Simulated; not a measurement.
# V_Br (0) in a 80-atom cell of ThBr4 (I4_1/amd), part 2 of 2

How does the lattice of ThBr4 (I4_1/amd) respond to V_Br at charge 0, and which states lie at the filling edge? The model is a cell of 80 host atoms with 1 Br taken out.

Plane-wave PAW DFT, PBEsol; relaxation and single points of a defect supercell.

So far: Set-up; Relaxation, PBEsol.

### 3. Levels and charges at this geometry

Level of this step: plane-wave PAW DFT, PBEsol; single point of a supercell; PAW set soft_1.

The energy is taken again at one point at (¼, ¼, ¼), on the same structure. This run also reports how far each state near the gap is spread, and the spin density at the nuclei.

The sampling is now one point at (¼, ¼, ¼).

The input, q0_M1.semi/input.yaml:

```yaml
crystal:
  checkpoint: "../q0_M1.relax.run"
  host: checkpoint
basis:
  ecutwfc: 420
  xc_grid: 2
hamiltonian:
  xc: pbesol
  pseudopotentials: { kind: paw, paw: { folder: soft_1 }, xc_functional: pbe }
kpoints:
  mp_grid: { grid: [1, 1, 1], shift: [0.25, 0.25, 0.25] }
magnetization:
  spin_polarized: true
  initial_magnetization: 1
  spin_locking: { lock_magnetization: hard }
scf:
  occupations: { method: fermi_dirac, width: 0.01 }
  max_iter: 60
output:
  forces: true
  charged_corrections:
    epsilon: [4.85, 4.85, 4.38]
    static_epsilon: [12.45, 12.45, 7.43]
    defect_position: [0.620146, 0.462702, 0.657444]
  eigenvalues: true
  eigenstates: { localisation: true }
  populations: true
  efg: {}
  write_density: true
  write_potential: true
  volumetric_format: npy
checkpoint:
  read: "../q0_M1.relax.run"
  write: "../q0_M1.semi.run"
  compress: false
  write_wavefunctions: false
  write_every: 100000
```

The run is started by

```
$ dft run input.yaml --threads 4 --pin off --max-ram 17899MiB --backend cpu --events-out ev --progress --plain --runs-dir out
```

Numbers of over 12 decimals in the logs are rounded to 6 here.

Log:

```text
[...]
crystal.checkpoint: the structure is that of <dir>, a `relax` run, at its step 18: its result, under pbesol at a charge of 0 e; 79 atoms read, 0 with a starting moment; crystal.structure_sha256 for this input is
Th: projections on atomic orbitals take those of the free atom [Xe 4f14 5d10] 5f0 6s2 6p6 6d2 7s2, of charge +0.00 (hamiltonian.pseudopotentials.projection_atoms); [...]
Th: output.efg is read without spin–orbit coupling, which moves field gradients at and beside such atoms by some per cent and up to a factor of two; PAW files take it under magnetization.noncollinear and magnetization.spin_orbit
[...]
Crystal: 79 atoms, lattice volume = 2517.505 Å³
Basis set: ecut = 420 eV, 49135 PW (Γ), exchange–correlation on 200×200×200 points (8 copies of the dense FFT grid, shifted against one another)
Bands: 396, of which v1, the nominal top of the filled ones, is band 317 counted from 1 (316 counted from 0)
Symmetry: 1 space group operations
[...]
k-points: 1
[...]
Stability of the state it starts from, as read at its close in the collinear treatment: not read negative (Ritz values of 1 − χ₀K, real part plus size of imaginary part, from 1.0 to 1.0, by its mixing steps under no symmetry); [...]
Starting moments: Σ|m| = 1 μB on 79 of 79 sites; this step starts from the density that it was given
[...]
iter 1 solved again at ethr=4.24e-6 eV; its pass at ethr=3.10e-3 eV (dr2=2.68e-2 eV) is discarded
[...]
SCF iter  14: F=-381519.892671 eV  HF=-381519.892672 eV  |F-HF|=2.97e-9  |Δ(HF+E_count)|=   3.49e-9  Δρ=2.17e-7 (↑2.17e-7 ↓7.43e-8)  dr2=6.96e-9  dr2_m=2.12e-10  M=1.000 μB ∫|m|=1.137 μB  ethr=7.59e-12  ⟨swp⟩=8.5  Hψ=4332  notcnv=0
SCF 1 converged in 14 iterations: F = -381519.892671 eV  dr2 = 6.96e-9
[...]
SCF converged after 14 iterations
[...]
Magnetization: 1.0000 μB (317.0000 up, 316.0000 down)
Absolute magnetization: 1.1365 μB (∫|ρ↑−ρ↓|, with the PAW one-centre terms)
[...]
Per-site moments (μB) at R_I (Å): [(0.040777, 1.179101), (0.043924, 1.177399), (-0.000554237, 1.161848), [... 76 left out ...]
Free energy (F): -381519.892671 eV
[...]
Internal energy: -381519.883150 eV  (E = F + TS)
E sigma→0 (E₀):  -381519.887911 eV
Entropy (-TS):   -0.009522 eV (-0.121 meV/atom)
Fermi energy:    7.492021 (↑ 7.492521, ↓ 5.894820) eV
[...]
--- Forces (eV/Å), atoms counted from 1 ---
  atom   1  Th     0.03237116    -0.00087288    -0.00528299
  atom   2  Th    -0.02145946     0.00250874     0.00173400
  [... 7 atoms left out ...]
  atom  10  Br     0.00357461     0.01342436     0.01620542
  [... 3 atoms left out ...]
  atom  14  Br    -0.00651889    -0.01166815     0.01084299
  [... 38 atoms left out ...]
  atom  53  Br    -0.00992933    -0.00815741     0.00920200
  atom  54  Br     0.01994231    -0.01113614    -0.01212526
  [... 2 atoms left out ...]
  atom  57  Br    -0.02063161     0.00581840    -0.01436378
  atom  58  Br     0.00377784     0.01368004    -0.00410228
  [... 11 atoms left out ...]
  atom  70  Th    -0.02642538    -0.06341984    -0.00268335
  atom  71  Th     0.02804737     0.04524546    -0.00756534
  [... 3 atoms left out ...]
  atom  75  Br     0.00174930     0.00674668     0.00215556
  [... 3 atoms left out ...]
  atom  79  Br     0.02430568     0.00371968     0.00651591
  max |Σ_I F_I| component: 3.21e-6 eV/Å
--- PAW observables at the nuclei: V_zz in 10²¹ V/m², potentials from the cell's mean, atoms counted from 1 ---
  [... 18 lines on atoms farther from the defect left out ...]
  atom  10  Br V_zz =   +10.452337   η = 0.2235   by run symmetry: allowed
            electrostatic potential = -4908.335537 V   contact ρ = 300932.693107 e/Å³   contact ρ_s (e/Å³): all electrons +0.009387, valence +0.010652
  [... 6 lines on atoms farther from the defect left out ...]
  atom  14  Br V_zz =   +10.643011   η = 0.4368   by run symmetry: allowed
[...]
atom  53  Br V_zz =   +11.342628   η = 0.5532   by run symmetry: allowed
[...]
atom  54  Br V_zz =   +11.833268   η = 0.3747   by run symmetry: allowed
[...]
atom  57  Br V_zz =   +11.773453   η = 0.3525   by run symmetry: allowed
[...]
atom  58  Br V_zz =   +11.340786   η = 0.7827   by run symmetry: allowed
[...]
atom  70  Th V_zz =   +10.242751   η = 0.5345   by run symmetry: allowed
[...]
atom  71  Th V_zz =   +10.477754   η = 0.4663   by run symmetry: allowed
[...]
atom  75  Br V_zz =   +14.054071   η = 0.5193   by run symmetry: allowed
[...]
atom  79  Br V_zz =   +10.952242   η = 0.5787   by run symmetry: allowed
[...]
--- Band table (eV) ---
[...]
--- Löwdin populations: 79 sites ---
  site symbol       q [e]    m [muB]
     0     Th     11.5017     0.0621
     1     Th     11.5030     0.0665
  [... 7 atoms left out ...]
     9     Br      7.0821    -0.0020
  [... 3 atoms left out ...]
    13     Br      7.0899    -0.0024
  [... 38 atoms left out ...]
    52     Br      7.0965    -0.0024
    53     Br      7.1114    -0.0006
  [... 2 atoms left out ...]
    56     Br      7.1105    -0.0005
    57     Br      7.1077    -0.0007
  [... 11 atoms left out ...]
    69     Th     11.5383     0.2555
    70     Th     11.5342     0.2514
  [... 3 atoms left out ...]
    74     Br      7.0353    -0.0153
  [... 3 atoms left out ...]
    78     Br      7.0860    -0.0025
  spilling = 0.003190 (of n_electrons = 633.000000)
```

The job ended after 5.5 min (4 threads of Arm Neoverse V1, shared host; peak memory 8.8 GiB).

The column dr2 measures how far the density is from self-consistency, as an energy; F and HF (Harris–Foulkes) agree once it is small.

Under PBEsol at one point at (¼, ¼, ¼) the largest force component on this structure is 0.06 eV/Å.

From eigenstates.tsv, first k-point; energies on the run's zero. The participation number counts the atoms that a state is spread over, of 79; bands count from 0.

```tsv
spin	band	energy (eV)	occupation	participation	largest share on	share
down	310	4.066	1.00	25.8	Br25	0.09
down	311	4.090	1.00	31.2	Br26	0.08
down	312	4.190	1.00	38.6	Br77	0.07
down	313	4.211	1.00	47.7	Br50	0.04
down	314	4.224	1.00	47.9	Br44	0.04
down	315	4.254	1.00	41.7	Br33	0.05
down	316	7.540	0.00	24.4	Th22	0.08
down	317	7.553	0.00	18.4	Th11	0.11
down	318	7.556	0.00	22.9	Th60	0.08
down	319	7.563	0.00	21.6	Th11	0.10
down	320	7.586	0.00	16.4	Th22	0.11
up	311	4.088	1.00	31.3	Br26	0.08
up	312	4.189	1.00	38.7	Br77	0.07
up	313	4.210	1.00	47.5	Br50	0.04
up	314	4.224	1.00	47.9	Br3	0.04
up	315	4.253	1.00	41.7	Br33	0.05
up	316	7.476	0.84	10.6	Th70	0.19
up	317	7.511	0.14	24.5	Th22	0.08
up	318	7.538	0.01	20.8	Th11	0.10
up	319	7.544	0.01	22.9	Th60	0.07
up	320	7.554	0.00	22.6	Th42	0.07
up	321	7.566	0.00	16.7	Th22	0.13
```

Valence electrons by atom (Löwdin), nearest atoms first, with the excess over far atoms of the same element, which can also hold differences between inequivalent host sites (the log counts sites from 0):

```tsv
atom	distance from the centre (Å)	electrons	excess
Br75	1.74	7.035	-0.064
Th71	3.12	11.534	0.049
Br58	3.15	7.108	0.008
Br57	3.51	7.111	0.011
Th70	3.52	11.538	0.053
Br14	3.58	7.090	-0.010
Br54	3.60	7.111	0.012
Br79	3.91	7.086	-0.014
```

The largest moments in the atoms' spheres: Th71 0.12, Th70 0.12, Th2 0.04, Th1 0.04, Th32 0.03, Th31 0.03 μB.

Contact couplings A = (2/3) μ0 ge μB gN μN ρs / (2S h), for each element's most abundant magnetic isotope:

```tsv
atom	isotope	distance from the centre (Å)	contact spin density (e/Å³)	A (MHz)
Br75	79Br	1.74	-0.236	-39.3
Th71	229Th	3.12	-0.951	-20.3
Th70	229Th	3.52	-0.949	-20.3
Th2	229Th	6.64	0.717	15.3
Th1	229Th	5.48	0.650	13.9
Th22	229Th	6.06	0.433	9.2
Th21	229Th	7.68	0.407	8.7
Th11	229Th	5.56	0.249	5.3
Th12	229Th	7.88	0.218	4.7
Br35	79Br	5.63	-0.0217	-3.6
```

Spin density in the ac plane at fractional y = 0.463, through the centre, with atoms of Br and Th within 0.45 Å of it.

Ten even steps from '0' (-0.001 e/Å³) to '9' (0.058 e/Å³), each cell a mean:
```
100000000000000000000000000000000000001112
000000000000000000000000000000000000001011
000000000000000000000000000000000000000000
000000000000000000000000000000000000000000
000000000000000000000000000000000000000000
000000000000000000000000000000000000000000
000000000000000000000000000000000000000000
000000000000000000000000000000000000000000
000000000000000000000000000000000000000000
000000000000000000001122100000000000000000
100000000000000000003763100000000000000001
100000000000000001347941000000000000000002
000000000000000002673111000000000000000112
000000000000000013331010000000000000000000
000000000000000000110000000000000000000000
000000000000000000000000000000000000000000
000000000000000000000000000000000000000000
000000000000000000000000000000000000000000
000000000000000000000000000000000000000000
000000000000000000000000000000000000000000
000000000000000000000000000000000000000000
000000000000000000000000000000000000000000
000000000000000000000000000000000000000000
000000000000000000001000000000000000000011
```
Columns run along a (14.9 Å), rows up along c (14.9 Å). Atoms in or near the plane, at fractional coordinates: Br at (0.12, 0.15), Br at (0.34, 0.09), Br at (0.29, 0.33), Br at (0.12, 0.64), Br at (0.35, 0.61), Br at (0.31, 0.85), Th at (0.00, 0.00), Br at (0.62, 0.16), Br at (0.83, 0.09), Br at (0.81, 0.34), Br at (0.87, 0.61), Br at (0.81, 0.84), Th at (0.46, 0.48).

Electrostatic potential energy in the ac plane at fractional y = 0.463, through the centre, with atoms of Br and Th within 0.45 Å of it. With pseudopotentials it is smooth inside the atoms' cores, unlike the true potential.

Values in eV, 13 rows by 16 columns, each cell a mean:
```
-22   5  10  11  10   7  -7 -46 -24   5  10  11  10   8 -10 -49
  4   1   9   9 -22 -30   3   2   3   1   9  10 -13 -18   3   1
  9   9  11   7 -24 -12   9  10   9   8  11   6 -33 -16   9  10
 11   7  -2   7   8   8   7  10  11  11  11  10   8   8   8  10
  8 -25 -47   3   7 -16 -28   6  10  10  10  10   9 -17 -37   4
 -3  -2   2  10   9  -5  -5  -3   1   7   8  10   9 -11 -12  -2
-34   4  10  11  10   6 -24 -56 -21   7  10  11  11   9  -4 -49
 -4   3   9  10   4   0 -19 -29  -1   5  10  11   4  -4  -2 -19
  6   4  10   2 -47 -25   6   8   7   6  10   7 -39 -37   6   8
 11  10   9   5  -9   5  10  11  11  10   8   8  -1   5  10  11
  9 -21 -28   7   8   4   5  10   9 -24 -33   6   8   4   6  10
  4 -27 -13   9   4 -39 -19   7   4 -20  -9   9   3 -39 -16   7
-21   4  10  11   8  -2   1 -24 -23   4  10  11   7  -3   0 -26
```
Columns run along a (14.9 Å; values clipped at the 3rd and 97th percentile), rows up along c (14.9 Å). Atoms in or near the plane, at fractional coordinates: Br at (0.12, 0.15), Br at (0.34, 0.09), Br at (0.29, 0.33), Br at (0.12, 0.64), Br at (0.35, 0.61), Br at (0.31, 0.85), Th at (0.00, 0.00), Br at (0.62, 0.16), Br at (0.83, 0.09), Br at (0.81, 0.34), Br at (0.87, 0.61), Br at (0.81, 0.84), Th at (0.46, 0.48).

Valence density in the ac plane at fractional y = 0.463, through the centre, with atoms of Br and Th within 0.45 Å of it. It is the smooth field of the valence electrons, not physical close to the nuclei.

Ten even steps from '0' (0.0 e/Å³) to '9' (1.5 e/Å³), each cell a mean:
```
962000000000000013899972000000000000014998
522111000000122213577531111000000011113687
123332000014666521111123331000012455321111
012321000146216520000123321000146447410000
000000000146664200000011100000257565200000
000000000012211000000000000000123431000000
000012321000000010000000000000000000000000
001266664100012454210000000000000002455310
002561463100136777410000000000000136547520
012566531000136665210000011110000146556310
332221100000012322233210111100000023432223
963100000000000025889831000000000000011489
962100000000000149758831000000000000013899
422211000000011248987411110000000111113576
123331000013555322221112221000013566521111
122321000255257310000012210000147216620000
001000001365464100000000000000146665200000
000000000134421000000000000000012321000000
000123321000000000000000134431000000000000
002565652000012221000002553662000011221000
014722641000246664100014743641000246664100
024665310001475574100013554210001476674100
332211000001356542123332110000001356532123
962000000000011111489973100000000111112589
```
Columns run along a (14.9 Å), rows up along c (14.9 Å). Atoms in or near the plane, at fractional coordinates: Br at (0.12, 0.15), Br at (0.34, 0.09), Br at (0.29, 0.33), Br at (0.12, 0.64), Br at (0.35, 0.61), Br at (0.31, 0.85), Th at (0.00, 0.00), Br at (0.62, 0.16), Br at (0.83, 0.09), Br at (0.81, 0.34), Br at (0.87, 0.61), Br at (0.81, 0.84), Th at (0.46, 0.48).

### 4. Summary of results

| Item | Value |
| --- | --- |
| charge | 0 |
| total moment | 1.00 μB, locked in the input |
| energy gained in the first finished relaxation of this state as set up | 0.82 eV, from the randomly displaced start |
| largest displacement from the ideal sites | 1.65 Å |
| atoms nearest to the centre | Br 1.74, Th 3.12, Br 3.15, Br 3.51, Th 3.52, Br 3.58, Br 3.60 Å |
| states at the filling edge | filled in part |
| largest moment in an atom's sphere | 0.12 μB on Th71, 3.1 Å from the centre; 1 other comes within a tenth of that |

What this shows: At charge 0 the cell relaxes by 0.82 eV from its start (a figure that depends in part on that start) in its first finished relaxation; after the last one (PBEsol) atoms stand up to 1.65 Å from the ideal sites. The energy fell by 0.823 eV from the randomly displaced start; against the sites as typed, Br75 ends farthest off, by 1.65 Å, once the mean shift is taken out. Under PBEsol at one point at (¼, ¼, ¼), some levels at the filling edge are filled in part, under a smearing of 0.01 eV. Keep in mind: one k-point off the zone centre stands for the whole zone; PBEsol makes the gap too small and tends to spread out bound carriers; spin–orbit coupling, which can matter with heavy atoms, is left out.

[Logs are printed without paths, hosts, clocks, repeated set-up lines and the standing remarks that a program may print on its own settings, such as how far it seeks lower states.]

[Hosts, paths, dates, database ids (printed as entryN), source tags and the programs' standing remarks are cut or masked in the printed files.]

[A defect's name tells the site on which it was built; relaxed atoms can leave that site.]

[For some hosts the program warned that the k-mesh of the response run may be too coarse for force constants and the static dielectric constant; such warnings are not shown here.]
